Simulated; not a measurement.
# Where V_O (site 1) puts its levels in the gap of ZrO2 (P2_1/c), part 2 of 2

Charge states of V_O (site 1) in ZrO2 (P2_1/c), set against the band edges. Model: a cell of 24 host atoms with 1 O taken out.

Place-levels on r2SCAN runs: charge-transition levels and formation energies with image-charge correction and potential alignment at the atomic sites; PAW set soft_1.

So far: Set-up; The runs of each charge state; Placing the levels, r2SCAN.

## 3. Placing the levels, r2SCAN (continued)

Levels between the charges placed, in eV above the valence top:

```
        gap (eV)  (+2/+1)  (+1/0)  (0/−1)
r2SCAN      4.21     2.77    3.47    4.23
```

Corrections by state:

```
charge  moment (μB)  image terms and alignment (eV)  band filling (eV)                                  ε used  over the lowest of its charge, as the program ranks them, band filling apart (eV)
    +2          0.0                          -0.283                  -  principal values (17.55, 22.75, 24.92)                                                                              0.000
    +1          1.0                          -0.227                  -  principal values (17.55, 22.75, 24.92)                                                                              0.000
     0          0.0                           0.000                  -                                       -                                                                              0.000
    −1          1.0                           0.345                  -  principal values (17.55, 22.75, 24.92)                                                                              0.000
```

The charged structures listed were also run neutral, and place-levels reads from each pair, by the potential or the spins, how wide the charge is by which they differ; that can be the carrier of either run.

```
charge  rms radius (Å)  spread where it is widest against the cell (Å)  wide from (Å)  reading
    +2             1.9                                            1.33           1.10     wide
    +1             1.5                                            1.13           1.10     wide
    −1             2.5                                            1.81           1.10     wide
```

The neutral runs of these pairs need not share the spin of the lowest neutral state, and very wide values only mean spread over the cell.

From the program's caveats on the states, each cut to its opening words:

- charge +2: it parts from the run at its places by a charge that spreads by about 1.3 Å along one vector (1.1 Å or more is wide), by its potential at epsilon [[5.41, 0, [...]
- charge +2: its alignment with the host at atomic sites is doubtful: the mean over the far sites moves by +0.0562 eV from their farther parts to their nearer, more than [...]
- charge +2: the far atoms show a dipole or second moment of the defect's charge, for which the correction takes or leaves out 0.506 eV: further moments aren't read, and [...]
- charge +2: its displacements don't fall off away from the defect: farther atoms stand 0.065 Å off the host's places
- charge +1 (1 μB): it parts from the run at its places by a charge that spreads by about 1.1 Å along one vector (1.1 Å or more is wide), by its potential at epsilon [[5.41, 0, [...]
- charge +1 (1 μB): the far atoms show a dipole or second moment of the defect's charge, for which the correction takes or leaves out 0.184 eV: further moments aren't read, and [...]
- charge +1 (1 μB): its displacements don't fall off away from the defect: farther atoms stand 0.043 Å off the host's places
- charge +1 (1 μB), −1 (1 μB): flagged: stability check not made
- charge 0: the far atoms show a dipole or second moment of the defect's charge, for which the correction takes or leaves out 0.139 eV: further moments aren't read, and [...]
- charge 0: its displacements don't fall off away from the defect: farther atoms stand 0.025 Å off the host's places
- charge −1 (1 μB): it parts from the run at its places by a charge that spreads by about 1.8 Å along one vector (1.1 Å or more is wide), by its potential at epsilon [[5.41, 0, [...]
- charge −1 (1 μB): the host's ions (past the first shell or, of a walk that freed a part, those that it held) aren't shown at rest: they stand up to 0.147 Å off their sites, 0.41 [...]
- charge −1 (1 μB): the far atoms show a dipole or second moment of the defect's charge, for which the correction takes or leaves out 0.08 eV: further moments aren't read, and the [...]
- charge −1 (1 μB): its displacements don't fall off away from the defect: farther atoms stand 0.035 Å off the host's places

The host's formation energy from the elements is -3.738 eV per atom; it sets how far the chemical potentials can move.

Limit set by the element alone; other compounds of these elements are not counted. Chemical potentials from the elements' reference states: O 0.00 eV, Zr -11.21 eV. Formation energies (O-rich), with the Fermi level at the valence top and at the conduction bottom (gap 4.21 eV):

```
charge  at valence top (eV)  at conduction bottom (eV)  correction included (eV)
    +2                 0.30                       8.71                     -0.28
    +1                 3.07                       7.28                     -0.23
     0                 6.54                       6.54                      0.00
    −1                10.77                       6.57                      0.34
```

Fermi level (eV), lowest formation energy (eV) and a bar:
```
     0.00       0.30 
     0.38       1.07 ####
     0.76       1.83 #######
     1.15       2.59 ###########
     1.53       3.36 ###############
     1.91       4.12 ##################
     2.30       4.89 ######################
     2.68       5.66 ##########################
     3.06       6.13 ############################
     3.44       6.51 ##############################
     3.82       6.54 ##############################
     4.21       6.54 ##############################
```

Limit set by the element alone; other compounds of these elements are not counted. Chemical potentials from the elements' reference states: Zr 0.00 eV, O -5.61 eV. Formation energies (Zr-rich), with the Fermi level at the valence top and at the conduction bottom (gap 4.21 eV):

```
charge  at valence top (eV)  at conduction bottom (eV)  correction included (eV)
    +2                -5.30                       3.11                     -0.28
    +1                -2.53                       1.67                     -0.23
     0                 0.94                       0.94                      0.00
    −1                 5.17                       0.96                      0.34
```

```csv
Fermi level (eV),lowest formation energy (eV)
0.00,-5.30
0.38,-4.54
0.76,-3.78
1.15,-3.01
1.53,-2.25
1.91,-1.48
2.30,-0.71
2.68,0.05
3.06,0.53
3.44,0.91
3.82,0.94
4.21,0.94
```

## 4. The same at the relaxations' own k-points

The relaxations' own energies give the levels at their sampling, for comparison.

The input, levels.relax_mesh.yaml:

```yaml
host:
  run: host.relax.run
  levels_from: { run: edges.relax.run }
states: [qm1_M1.relax.run, q0.relax.run, qp1_M1.relax.run, qp2.relax.run]
chemical_potentials:
  O:
    energy: -565.989614
    dataset: <sha256 of the dataset>
```

On the command line:

```sh
$ dft place-levels levels.relax_mesh.yaml -- --threads 4 --pin off --max-ram 7536MiB
```

Log:

```text
(+2/+1) 2.721 eV above the valence edge, 1.484 eV under the conduction edge
(+1/0) 3.377 eV above the valence edge, 0.828 eV under the conduction edge
(0/-1) 4.193 eV above the valence edge, 0.013 eV under the conduction edge
formation energy of charge +2: +0.254 eV with the Fermi level at the valence edge
formation energy of charge +1: +2.975 eV with the Fermi level at the valence edge
formation energy of charge 0: +6.353 eV with the Fermi level at the valence edge
formation energy of charge -1: +10.545 eV with the Fermi level at the valence edge
  edges by r2scan of host.levels_from (edges.relax.run), its mesh sampled to repeats of 26.65 Å (the valence edge +0.088 eV and the conduction edge -0.484 eV from those of the host's own run), gap 4.205 eV; the host is sampled to repeats of 7.34 Å
[... the lines on each state left out ...]
```

Run time: 0.14 s. Hardware: 4 threads of Arm Neoverse V1, shared host.

Levels between neighbouring charges, in eV above the valence top:

```
                        gap (eV)  (+2/+1)  (+1/0)  (0/−1)
one point at (¼, ¼, ¼)      4.21     2.72    3.38    4.19
  a 2×2×2 shifted mesh      4.21     2.77    3.47    4.23
```

Going from one point at (¼, ¼, ¼) to a 2×2×2 shifted mesh moves the levels that carry no band-filling term by up to 0.09 eV and formation energies against the elements by up to 0.23 eV.

## 5. What came out

| Item | Value |
| --- | --- |
| gap of the host | 4.21 eV (r2SCAN) |
| level (plus 2/plus 1) | 2.77 eV above the valence top |
| level (plus 1/0) | 3.47 eV above the valence top |
| level (0/minus 1) | 4.23 eV above the valence top, past the conduction bottom |
| lowest of the charges placed, just above the valence top (0.02 eV) | +2 |
| lowest of the charges placed, just below the conduction bottom (0.02 eV) | 0 |
| lowest formation energy at mid-gap of the charges run, O-rich | 4.51 eV |
| lowest formation energy at mid-gap of the charges run, Zr-rich | -1.10 eV |

**Reading.** Of the charges placed (−1, 0, +1 and +2), the lowest changes at 2.77 eV (+2/+1) and 3.47 eV (+1/0) above the valence top, in a gap of 4.21 eV. (0/−1) lies 0.02 eV from a band edge, less than the doubt on such levels. Charges above +2 were not placed, so these runs say nothing of levels that involve them. States placed: +2 at 0 μB; +1 at 1 μB; 0 at 0 μB; −1 at 1 μB. Other spin states or structures, where not listed, weren't placed. Going from one point at (¼, ¼, ¼) to a 2×2×2 shifted mesh moves the levels that carry no band-filling term by up to 0.09 eV and formation energies against the elements by up to 0.23 eV. The program doubts the alignment of potentials for at least one state, a sign that the cell is small. What this leaves open: the images are only 6.8 Å apart; r2SCAN makes the gap too small and tends to spread out bound carriers; where a gas molecule sets a chemical potential or the host's formation energy, its binding is uncorrected; force components of up to 0.35 eV/Å remain in a run at the final settings.

[Logs are printed without paths, hosts, clocks, repeated set-up lines and the standing remarks that a program may print on its own settings, such as how far it seeks lower states.]

[Hosts, paths, dates, database ids (printed as entryN), source tags and the programs' standing remarks are cut or masked in the printed files.]

[Where a table of states has a column of steps, it counts the stored structures, which are thinned; the runs took as many ionic steps or more.]

[A defect's name tells the site on which it was built; relaxed atoms can leave that site.]

[For some hosts the program warned that the k-mesh of the response run may be too coarse for force constants and the static dielectric constant; such warnings are not shown here.]
